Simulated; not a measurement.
## Second-order optical response of CaH2S2 (model structure)

How strongly does CaH2S2 (model structure) double the frequency of light? The structure is a model built here, which may or may not match a known phase.

Calculated with an electronic-structure code; DFT, PBE, plane-wave PAW, default files, scalar-relativistic, independent-particle optical response without local fields.

**1. Set-up**

The cell holds 5 atoms: 1 Ca, 2 S and 2 H. Its edges and angles: a = 4.603 Å, b = 4.603 Å, c = 30.666 Å, α = 90.0°, β = 90.0°, γ = 60.0°. All O replaced by S in a single layer of CaH2O2. Vacuum lies along c. The height across the vacuum is the one that the program set for its solve, not the one typed.

**2. Relaxation**

The structure was built or cut out here, so it is relaxed before any spectrum is computed.

This step: DFT, PBE, plane-wave PAW, default files, scalar-relativistic, relaxation.

Input file input.yaml:

```yaml
crystal:
  lattice:
    - [4.60322606, 0.0, 0.0]
    - [2.30161303, 3.98651071, 0.0]
    - [0.0, 0.0, 18.88545421]
  atoms:
    - { symbol: Ca, position: [0.66666667, 0.66666667, 0.53845153] }
    - { symbol: S, position: [0.0, 0.0, 0.47063295] }
    - { symbol: S, position: [0.33333333, 0.33333333, 0.59088769] }
    - { symbol: H, position: [0.0, 0.0, 0.40911231] }
    - { symbol: H, position: [0.33333333, 0.33333333, 0.52889497] }
  periodic: [true, true, false]
kpoints:
  mp_grid: { grid: [7, 7, 1] }
scf:
  occupations: { method: fermi_dirac, width: 0.05 }
hamiltonian:
  xc: pbe
  pseudopotentials: { kind: paw }
output:
  forces: true
  stress: true
relax:
  f_tol: 0.02
  max_steps: 50
  cell: {}
```

Launch:

```
> dft run input.yaml --threads 4 --pin off --max-ram 8192MiB --backend cpu --events-out ev --progress --plain --runs-dir out
```

Numbers of over 12 decimals in the logs are rounded to 6 here.

Log:

```text
[...]
cell:  # Å, volume = 537.4433 Å³
    - [4.498562, -7.746692391427558e-18, 0]
    - [2.249281, 3.895869, 0]
    - [0, 0, 30.665821]
  atoms:
    - { symbol: Ca, position: [0.666667, 0.666667, 0.332405] }
    - { symbol: S, position: [2.1867795974774276e-17, -2.590520391481349e-17, 0.287654] }
    - { symbol: S, position: [0.333333, 0.333333, 0.371929] }
    - { symbol: H, position: [1.8843051773410056e-17, -2.5905203914813463e-17, 0.243632] }
    - { symbol: H, position: [0.333333, 0.333333, 0.327386] }
[key lines of the parts left out:]
SCF converged after 6 iterations
Free energy (F): -3656.953501 eV
Fermi energy:    -3.745806 eV
P = ½ c Tr σ = -0.0176 N/m
```

The job ended after 22 s (4 threads of AMD EPYC 7R43, shared host; peak memory 0.78 GiB).

With the open boundary the program solves in a cell lengthened to 30.7 Å along the normal; volumes below are of that cell.

Step by step:

| step | energy less that of the first step (eV) | largest force component (eV/Å) | volume (Å³) |
| --- | --- | --- | --- |
| 1 | 0.0000 | 7.8695 | 562.74 |
| 2 | -1.0095 | 3.1079 | 560.95 |
| 3 | -1.2495 | 0.8584 | 559.03 |
| 4 | -1.2812 | 0.2968 | 548.09 |
| 5 | -1.2910 | 0.0589 | 546.65 |
| 6 | -1.2931 | 0.0372 | 543.00 |
| 7 | -1.2943 | 0.0532 | 538.75 |
| 8 | -1.2946 | 0.0088 | 537.44 |
| 9* | -1.2934 | 0.0086 | 537.44 |

Relaxation steps marked * repeat the geometry before them on a plane-wave basis chosen anew for their cell, so energy and pressure can jump there.

The run keeps the 6 symmetry operations that it works with, so distortions that break them were not tested.

| cell as run | before | after | change |
| --- | --- | --- | --- |
| a (Å) | 4.603 | 4.499 | -2.3 % |
| b (Å) | 4.603 | 4.499 | -2.3 % |

The atoms that moved most (Å, along periodic axes as changes of fractional coordinates times the final cell, across vacuum about the mean position):

| atom | dx | dy | dz | length |
| --- | --- | --- | --- | --- |
| H4 | 0.000 | 0.000 | -0.255 | 0.255 |
| S3 | 0.000 | 0.000 | 0.246 | 0.246 |
| S2 | 0.000 | 0.000 | -0.067 | 0.067 |
| H5 | 0.000 | 0.000 | 0.051 | 0.051 |
| Ca1 | 0.000 | 0.000 | 0.025 | 0.025 |

The relaxation ends with a largest force component of 0.0086 eV/Å.

**3. Ground state and bands**

First the ground state: is it a metal or has it a gap?

This step: DFT, PBE, plane-wave PAW, default files, scalar-relativistic, ground state.

Input file input.yaml:

```yaml
crystal:
  lattice:
    - [4.4985620586, 0.0, 0.0]
    - [2.2492810293, 3.8958690233, 0.0]
    - [0.0, 0.0, 30.665821231]
  atoms:
    - { symbol: Ca, position: [0.6666666667, 0.6666666667, 0.3324054788] }
    - { symbol: S, position: [0.0, 0.0, 0.2876540119] }
    - { symbol: S, position: [0.3333333333, 0.3333333333, 0.3719294604] }
    - { symbol: H, position: [0.0, 0.0, 0.2436322351] }
    - { symbol: H, position: [0.3333333333, 0.3333333333, 0.3273858609] }
  periodic: [true, true, false]
kpoints:
  mp_grid: { grid: [7, 7, 1] }
  band_path:
    path:
      - [0.0, 0.0, 0.0]
      - [0.0, -0.5, 0.0]
      - [0.33333333, -0.33333333, 0.0]
      - [0.0, 0.0, 0.0]
    npoints: 20
scf:
  occupations: { method: fermi_dirac, width: 0.05 }
  n_extra_bands: 9
hamiltonian:
  xc: pbe
  pseudopotentials: { kind: paw }
output:
  forces: true
  stress: true
  populations: true
  write_bands: true
```

Log:

```text
[...]
Crystal: 5 atoms, lattice volume = 555.019 Å³
Basis set: ecut = 420 eV, 10839 PW (Γ), exchange–correlation on 64×64×432 points (8 copies of the dense FFT grid, shifted against one another)
Bands: 21, of which v1, the nominal top of the filled ones, is band 12 counted from 1 (11 counted from 0)
[...]
k-points: 8 of 49 (time reversal used)
[...]
SCF 1 converged in 8 iterations: F = -3656.953498 eV  dr2 = 1.22e-8
[...]
SCF converged after 8 iterations
Free energy (F): -3656.953498 eV
[...]
Fermi energy:    -3.745790 eV
[...]
```

Wall time 14 s (4 threads); peak memory 0.94 GiB.

Read-outs, printed or worked out from the files:

```
free energy                  : -3656.9535 eV
Fermi energy                 : -3.746 eV
gap by band count            : 3.919 eV
electrons                    : 24
symmetry operations          : 6
gap on the k-mesh            : 3.919 eV
gap on the path              : 3.919 eV
least direct gap on the path : 3.919 eV
```

There is a gap, 3.92 eV on the path. The cell is left with forces up to 0.01 eV/Å after its relaxation.

**4. Spectrum**

With the density converged, the vertical transitions are summed over the zone.

This step: DFT, PBE, plane-wave PAW, default files, scalar-relativistic, independent-particle optical response without local fields.

input.yaml, the sections that differ from step 3:

```yaml
kpoints:
  mp_grid: { grid: [7, 7, 1] }
scf:
  occupations: { method: fixed }
output:
  optics:
    e_range: [0, 20]
    de: 0.05
    sigma: 0.1
    nscf_kmesh: { grid: [9, 9, 1] }
    bands: { spectra_wanted_up_to: 20 }
# crystal, hamiltonian: as in step 3
```

Log:

```text
[...]
Crystal: 5 atoms, lattice volume = 555.019 Å³
Basis set: ecut = 420 eV, 10839 PW (Γ)
Bands: 17, of which v1, the nominal top of the filled ones, is band 12 counted from 1 (11 counted from 0)
Symmetry: 6 space group operations
[...]
k-points: 8 of 49 (time reversal used)
[...]
SCF iter   1: F=—  HF=-3656.954459 eV  |F-HF|=—  |Δ(HF+E_count)|=         —  Δρ=8.19e-4  dr2=1.29e-2  ethr=1.77e-3  ⟨swp⟩=9.5  Hψ=972  notcnv=0  defer=22
[...]
SCF iter  10: F=-3656.953607 eV  HF=-3656.953607 eV  |F-HF|=1.77e-11  |Δ(HF+E_count)|=  1.82e-11  Δρ=2.64e-8  dr2=4.29e-12  ethr=1.00e-12  ⟨swp⟩=31.1  Hψ=1586  notcnv=0
SCF 1 converged in 10 iterations: F = -3656.953607 eV  dr2 = 4.29e-12
[...]
NSCF: frozen V_eff on 12 k-points
[...]
output.optics: what the bands over the 156 summed would add to eps1, eps2 and the energy-loss function is held between a lower and an upper bound (3 Lanczos steps). eps1, eps2 and their loss function (loss_summed_bands) are given on every row as the summed bands alone make them. Along an axis, on a row where the two bounds hold the loss function to about 1 % of the greater of itself and 0.5 % of |1/eps|, its cell (loss_completed) is given, with the completed eps1 and eps2 that it is formed of (a cell that is left empty reads nan in the table and null in the record). The two bounds hold it so along every axis on all 401 rows up to 20.000 eV. [rest of the remark cut]
SCF converged after 10 iterations
Free energy (F): -3656.953607 eV
[...]
Internal energy: -3656.953607 eV  (E = F + TS)
E sigma→0 (E₀):  -3656.953607 eV
Fermi energy:    -5.703179 eV
[...]
--- Band table (eV; the first three rows and the last of 8) ---
  k-point 0: bands = [... 8 lower, -6.8671, -6.8671, -5.7032, -5.7032, -1.7835 (-1.7835°), -1.5532 (-1.5532°), -0.8609, -0.8609, ... 1 higher]
  k-point 1: bands = [... 8 lower, -6.8327, -6.7853, -6.0550, -5.7976, -1.6839 (-1.6839°), -1.3926 (-1.3926°), -0.6908, -0.6248, ... 1 higher]
  k-point 2: bands = [... 8 lower, -6.8727, -6.7435, -6.4869, -6.0065, -1.6834, -0.9009 (-0.9009°), -0.4778 (-0.4778°), -0.3466, ... 1 higher]
  k-point 7: bands = [... 8 lower, -7.4292, -6.7559, -6.5971, -6.1377, -1.1635, -0.7948, -0.6699, 0.1860, ... 1 higher]
  ° read free of the cell's end (the report's vacuum.weakly_bound_levels)
```

It took 94 s on 4 threads; peak memory 2.1 GiB; 5.9 min of CPU time.

This step gave:

```
static polarisability along x                         : 1.315 Å
onset (0.5 % absorbance, or the direct gap if higher) : 3.920 eV
strongest absorbance peak                             : 6.573 eV
peak absorbance                                       : 13.97 %
least direct gap on the mesh                          : 3.920 eV
bands summed                                          : 156
spectra valid up to                                   : 27.50 eV
program's estimate of the k-sum error in Im epsilon   : 0.09 %
electrons in the f-sum                                : 18.73
```

The absorbance of the free sheet, E ∥ x or y has structure finer than the step of the table below, so its rows give means over 0.5 eV, whole bins alone (the curve runs from 0 to 20 eV). Peaks (eV: height): 4.30: 3.30, 5.10: 13.5, 5.85: 7.34, 6.55: 13.9, 7.50: 8.67, 8.75: 8.38, 13.05: 9.28.

Absorbance of the free sheet, E ∥ x or y against photon energy; means over each step:

| photon energy (eV) | absorbance of the free sheet, E ∥ x or y (%) |
| --- | --- |
| 3.5 | 8.5e-4 |
| 4.0 | 1.60 |
| 4.5 | 2.60 |
| 5.0 | 8.44 |
| 5.5 | 6.46 |
| 6.0 | 5.75 |
| 6.5 | 11.3 |
| 7.0 | 10.2 |
| 7.5 | 7.32 |
| 8.0 | 5.14 |
| 8.5 | 6.05 |
| 9.0 | 7.49 |
| 9.5 | 6.84 |
| 10.0 | 5.93 |
| 10.5 | 5.62 |
| 11.0 | 5.04 |
| 11.5 | 5.03 |
| 12.0 | 5.80 |
| 12.5 | 5.58 |
| 13.0 | 7.69 |
| 13.5 | 5.40 |
| 14.0 | 4.56 |
| 14.5 | 3.76 |
| 15.0 | 3.31 |
| 15.5 | 2.73 |
| 16.0 | 2.42 |
| 16.5 | 2.18 |
| 17.0 | 2.15 |
| 17.5 | 1.93 |
| 18.0 | 1.53 |
| 18.5 | 1.20 |
| 19.0 | 1.05 |
| 19.5 | 0.903 |

**5. Second-order susceptibility**

Perturbation theory gives the static χ(2) as a third derivative of the energy, with local fields and without empty bands; it vanishes with a centre of inversion.

This step: DFT, PBE, plane-wave PAW, default files, scalar-relativistic, static second-order response by perturbation theory.

Edit input.yaml of step 4 so:

```diff
@@ -19,8 +19,3 @@
   pseudopotentials: { kind: paw }
-output:
-  optics:
-    e_range: [0, 20]
-    de: 0.05
-    sigma: 0.1
-    nscf_kmesh: { grid: [9, 9, 1] }
-    bands: { spectra_wanted_up_to: 20 }
+dielectric:
+  raman: true
```

Log:

```text
[...]
Crystal: 5 atoms, lattice volume = 555.019 Å³
Basis set: ecut = 420 eV, 10839 PW (Γ), exchange–correlation on 64×64×432 points (8 copies of the dense FFT grid, shifted against one another)
Bands: 17, of which v1, the nominal top of the filled ones, is band 12 counted from 1 (11 counted from 0)
[...]
k-points: 16 of 49 (irreducible under 2 space group operations, time reversal used)
[...]
SCF 1 converged in 9 iterations: F = -3656.953498 eV  dr2 = 8.12e-11
[...]
DFPT response loops at Γ: preconditioner auto → none (the input reference at scf.mixing.eps_inf says where Resta's filter doesn't serve); β = 0.50; Broyden in place of MSR1
[...]
Bands: 13, of which v1, the nominal top of the filled ones, is band 12 counted from 1 (11 counted from 0)
k-points: 20 of 64 (irreducible under 2 space group operations, time reversal used)
[...]
SCF 1 converged in 6 iterations: F = -3656.950541 eV  dr2 = 4.06e-11
[...]
SCF converged after 9 iterations
Free energy (F): -3656.953498 eV
[...]
Fermi energy:    -5.703216 eV
[...]
ε∞ (high-frequency dielectric tensor):
[...]
α∞ (the layer's polarisability for a field applied outside it; Å, Gaussian; ε∞ is over the cell's 31.669 Å):
[...]
```

Elapsed: 4.6 min, on 4 threads; peak memory 2.1 GiB.

This step gave:

```
largest chi(2) component at low energy : 2.044 nm pm/V
```

Static second-order susceptibility; symmetry ties some of these components together, cell value times cell height. Chi2, by row:

| component | χ(2) (nm·pm/V) |
| --- | --- |
| xxy | -2.04 |
| xxz | -0.12 |
| yyy | 2.04 |
| yyz | -0.12 |
| zzz | 0.13 |

**6. Results**

```yaml
gap_on_the_path: 3.92 eV
least_direct_gap_on_the_path: 3.92 eV
static_polarisability_along_x: 1.32 Å
onset_0p5_absorbance_or_the_direct_gap_if_higher: 3.92 eV
strongest_absorbance_peak: 6.57 eV
peak_absorbance: 14.0 %
largest_chi_2_component_at_low_energy_second_order_susceptibility: 2.04 nm pm/V
```

The largest component at low energy is 2.04 nm pm/V. In the base spectrum excitons and phonon-assisted transitions are missing, and so are local fields; PBE gaps are as a rule too small, which pulls the onset down and the polarisability up. In the base run ε includes the program's bounded estimate of what the bands above those summed add. In the base run the cell is 31.7 Å high, and the in-plane polarisability is (ε − 1) times that height over 4π; a run in another cell uses its own height.

[Logs are printed without paths, hosts, clocks, repeated set-up lines and the standing remarks that a program may print on its own settings, such as how far it seeks lower states.]

[Hosts, paths, dates, database ids (printed as entryN), source tags and the programs' standing remarks are cut or masked in the printed files.]
